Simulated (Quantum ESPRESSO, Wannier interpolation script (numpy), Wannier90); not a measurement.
# MnPt: anisotropy of the anomalous Hall effect, part 2 of 2

Aim: see how the Hall vector of MnPt follows the direction of the moments.

Quantum ESPRESSO and Wannier90; PBE, plane waves, spinors with spin–orbit coupling; Wannier interpolation.

So far. Step 6 (Sums over the zone): On the meshes from coarse to fine the spin Hall component z:xy at 300 K reads 491, 511 and 514 (hbar/e) S/cm. The last step changes it by under 1 %, so at the Fermi energy the sum has settled for this model. Step 7 (The state with spin–orbit coupling, Quantum ESPRESSO): The run ends ferromagnetic, in the typed pattern.

**9. Interpolation on dense meshes**

Level of this step: Wannier interpolation of PBE plane-wave DFT on spinors with spin-orbit coupling, PseudoDojo norm-conserving fully relativistic potentials; rigid bands, intrinsic parts; majority spin along the axis (Wannier interpolation script (numpy)).

The same sums are made on Wannier90's model.

The input, berry.in:

```
seed = w
model = wannier90
reduce_mesh = true
fermi_energy = 19.53559
temperature = 300
threads = 4
electrons = 17
moments = 3.817 0.000 0.000  0.371 0.000 0.000
meshes = 25 25 20  60 60 48  90 90 72
outer_window = 10.04 63.24
frozen_window = 10.04 22.54
broadening = 0.2
plane = -0.5 -0.0 -0.5  1 0 0  0 0 1
plane_points = 61
node_window = 0.2
node_mesh = 14
```

The run is started by

```console
> python berry.py berry.in
```

The program printed:

```text
Wannier interpolation of Berry-phase quantities

 bands 74, functions 36, k-points 100 (5 5 4), neighbours 6
 states in the outer window: 67 to 73; frozen: 20 to 24
 subspace: Omega_I = 25.0340 A^2 [...]; least singular value of the projections 1.64e-01; [...]; share on the trial orbitals 0.9911
 total spread 31.1818 A^2
   n      centre (A)                     spread (A^2)
   1   -0.0300    0.6281   -0.0160     0.8928
   2    0.6325   -0.0090   -0.0038     0.8954
   3   -0.0061    0.0140    0.6290     0.9343
   4    0.0014   -0.0043    0.6281     0.9334
   5    0.6383    0.0196    0.0032     0.8995
   6   -0.6371   -0.0020    0.0011     0.9010
[...]
sums are averaged over 8 operations of the point group (4 with time reversal)
 Fermi level of the model for 17 electrons at 300 K: 19.5798 eV (+44 meV from the typed one)
 model ready after 20 s

 anomalous Hall conductivity at the Fermi level (S/cm)
   mesh            T = 0: yz          zx          xy    |  T: yz          zx          xy       seconds   points summed
   25   25   20       -673.8         0.0         0.0  |      -791.7         0.0         0.0       9.4     12500
   60   60   48       -856.1         0.0         0.0  |      -855.2         0.0         0.0      20.5     34300
   90   90   72       -892.6         0.0         0.0  |      -857.5         0.0         0.0      60.7    100000
 mesh 25 25 20: spin Hall z:xy x:yz y:zx      92.3     422.8    -132.5; orbital    -174.3     177.3     719.2; Nernst  -2.761   0.000   0.000
 mesh 60 60 48: spin Hall z:xy x:yz y:zx     165.4     365.2     106.3; orbital    -170.9     138.2     732.5; Nernst  -2.381   0.000   0.000
 mesh 90 90 72: spin Hall z:xy x:yz y:zx     131.1     368.6      99.9; orbital    -159.5     150.7     733.0; Nernst  -2.552   0.000   0.000
 largest part removed by the averaging on the shifted mesh 25 25 20 (noise of model and mesh): ahc 41, shc 22, ohc 17

 at the Fermi level, T = 300 K: states below 17.000, density of states 1.181 /eV a cell
 anomalous Nernst conductivity yz zx xy (A/(m K)):    -2.552     0.000     0.000
 plasma energies xx yy zz (eV):    5.004    5.087    6.580
 spin moment of the model (muB):    4.238    0.000    0.000
 orbital moment about the atoms (muB):   0.0929   0.0000   0.0000
 spin Hall conductivity ((hbar/e) S/cm); rows current, columns field
   x         0.0        0.0        0.0
             0.0        0.0      368.6
             0.0     -667.7        0.0
   y         0.0        0.0    -1162.7
             0.0        0.0        0.0
            99.9        0.0        0.0
   z         0.0      131.1        0.0
          -527.5        0.0        0.0
             0.0        0.0        0.0
 orbital (atom-centred) Hall conductivity ((hbar/e) S/cm); rows current, columns field
   x         0.0        0.0        0.0
             0.0        0.0      150.7
             0.0     -903.7        0.0
   y         0.0        0.0     -334.9
             0.0        0.0        0.0
           733.0        0.0        0.0
   z         0.0     -159.5        0.0
          -204.5        0.0        0.0
             0.0        0.0        0.0
[...]
curvature map on 61 x 61 points: largest |Omega| x y z (A^2)      242.0    45609.5      443.8

 touching points of neighbouring bands within 0.2 eV: 18 found (4 s; the search isn't exhaustive)
    k (fractional)              lower band  E-EF (eV)  Chern number
  -0.0429   0.4990  -0.2293       17       0.032 line or unresolved
  -0.4882   0.4452   0.3636       16      -0.006 line or unresolved
  -0.0451  -0.4950   0.2352       17       0.039 line or unresolved
   0.4932  -0.4580   0.3604       16       0.033 line or unresolved
   0.0228   0.0000  -0.0002       16      -0.097 line or unresolved
  -0.0070  -0.4705   0.1213       17      -0.087 line or unresolved
   0.0555   0.4776  -0.2879       17       0.039 line or unresolved
   0.0606  -0.4766   0.2756       17       0.057 line or unresolved
  -0.4346  -0.4622  -0.0001       14      -0.006       -1
  -0.4976   0.4531   0.0079       14       0.114 line or unresolved
  -0.4748   0.4997   0.2275       15       0.109       +1
   0.4987   0.4513  -0.0221       14       0.096 line or unresolved
   0.4018   0.3885   0.0527       16      -0.028       -1
   0.0437   0.4879   0.3065       17       0.022 line or unresolved
  -0.0012   0.4565   0.0287       17      -0.121 line or unresolved
  -0.0541   0.4995   0.4993       17       0.036       +1
   0.0551  -0.4783  -0.2857       17       0.039 line or unresolved
  -0.0372  -0.4973  -0.3647       17      -0.002 line or unresolved

 done after 119 s
```

Wall time 2 min (4 threads of Intel Xeon 6975P-C (Granite Rapids), shared host); peak memory 0.45 GiB.

Counting electrons on the dense mesh moves the Fermi energy by +44 meV from the typed one; the mesh and smearing of the self-consistent run and the miss of the model all enter. All sums of the script use the moved value.

The model follows the run's bands within 1.5 eV of the Fermi energy to 15 meV r.m.s. and 111 meV at worst, inside the 50 and 400 meV that were set as limits.

On the meshes from coarse to fine the Hall conductivity along the spin axis at 300 K reads -792, -855 and -857 S/cm. The last step changes it by under 1 %, so at the Fermi energy the sum has settled for this model.

On the meshes from coarse to fine the spin Hall component x:yz at 300 K reads 423, 365 and 369 (hbar/e) S/cm. The last step changes it by under 1 %.

T = 300 K, mesh [90, 90, 72]. Anomalous Hall conductivity, yz against shift of the Fermi energy, zero at the neutral filling:

| shift of the Fermi energy (eV) | anomalous Hall conductivity, yz (S/cm) |
| --- | --- |
| -1.50 | 979 |
| -1.35 | 233 |
| -1.20 | -607 |
| -1.05 | -1359 |
| -0.95 | -1470 |
| -0.80 | -1309 |
| -0.65 | -1431 |
| -0.50 | -1751 |
| -0.35 | -1544 |
| -0.20 | -1392 |
| -0.05 | -1026 |
| 0.00 | -858 |
| 0.05 | -684 |
| 0.20 | -332 |
| 0.35 | -145 |
| 0.50 | -170 |
| 0.65 | -219 |
| 0.80 | -254 |
| 0.95 | -262 |
| 1.05 | -500 |
| 1.20 | -480 |
| 1.35 | -624 |
| 1.50 | -490 |

T = 300 K, mesh [90, 90, 72]. Table of spin Hall conductivity, x:yz by shift of the Fermi energy, zero at the neutral filling:

shift of the Fermi energy (eV), spin Hall conductivity, x:yz ((hbar/e) S/cm) and a bar from the least value:
```
    -1.50        -14 
    -1.35        116 ####
    -1.20        332 ##########
    -1.05        857 ##########################
    -0.95        992 ##############################
    -0.80        998 ##############################
    -0.65        961 #############################
    -0.50        950 #############################
    -0.35        699 #####################
    -0.20        606 ##################
    -0.05        442 ##############
     0.00        369 ###########
     0.05        308 ##########
     0.20        233 #######
     0.35        217 #######
     0.50        209 #######
     0.65        169 #####
     0.80        121 ####
     0.95        157 #####
     1.05        132 ####
     1.20        209 #######
     1.35        253 ########
     1.50        272 #########
```

**10. Side by side**

| run | Hall conductivity along the spin axis (S/cm) | miss along the path near the Fermi energy, r.m.s. (eV) | Hall vector (S/cm) |
| --- | --- | --- | --- |
| spin along (0.00, 0.00, 1.00) | -562 | 0.0136 | (0, 0, -562) |
| spin along (1.00, 0.00, 0.00) | -857 | 0.0148 | (-857, 0, 0) |

**11. What came out**

```
Hall conductivity along the spin axis, spin along (0.00, 0.00, 1.00) : -562 S/cm
Hall conductivity along the spin axis, spin along (1.00, 0.00, 0.00) : -857 S/cm
```

The part along the spin axis is -562 and -857 S/cm for the axes in turn, a spread of 34 % of the largest, against a last mesh step of up to 5.0 S/cm. The free energy is lowest for spin along (0.00, 0.00, 1.00), by 3.8 meV a cell; on these meshes that difference is a rough guide at best. Only the intrinsic part is computed; wherever there are carriers, scattering adds side-jump and skew parts of either sign. The typed magnetic state was kept; it was not shown to be the lowest, and a real sample may order otherwise.

[Logs and program files are shortened in this print: banners, set-up blocks, solver, clock and traceback lines can be left out without a mark of their own.]

[Logs are printed without paths, hosts, clocks, repeated set-up lines and the standing remarks that a program may print on its own settings, such as how far it seeks lower states.]

[Hosts, paths, dates, database ids (printed as entryN), source tags and the programs' standing remarks are cut or masked in the printed files.]

[Where a cell is said to come from a database of computed structures, the database is the Materials Project.]

[Lattice constants of own cells that a recipe calls measured were typed without a cited source.]

[This study's Quantum ESPRESSO runs used version 7.5.]
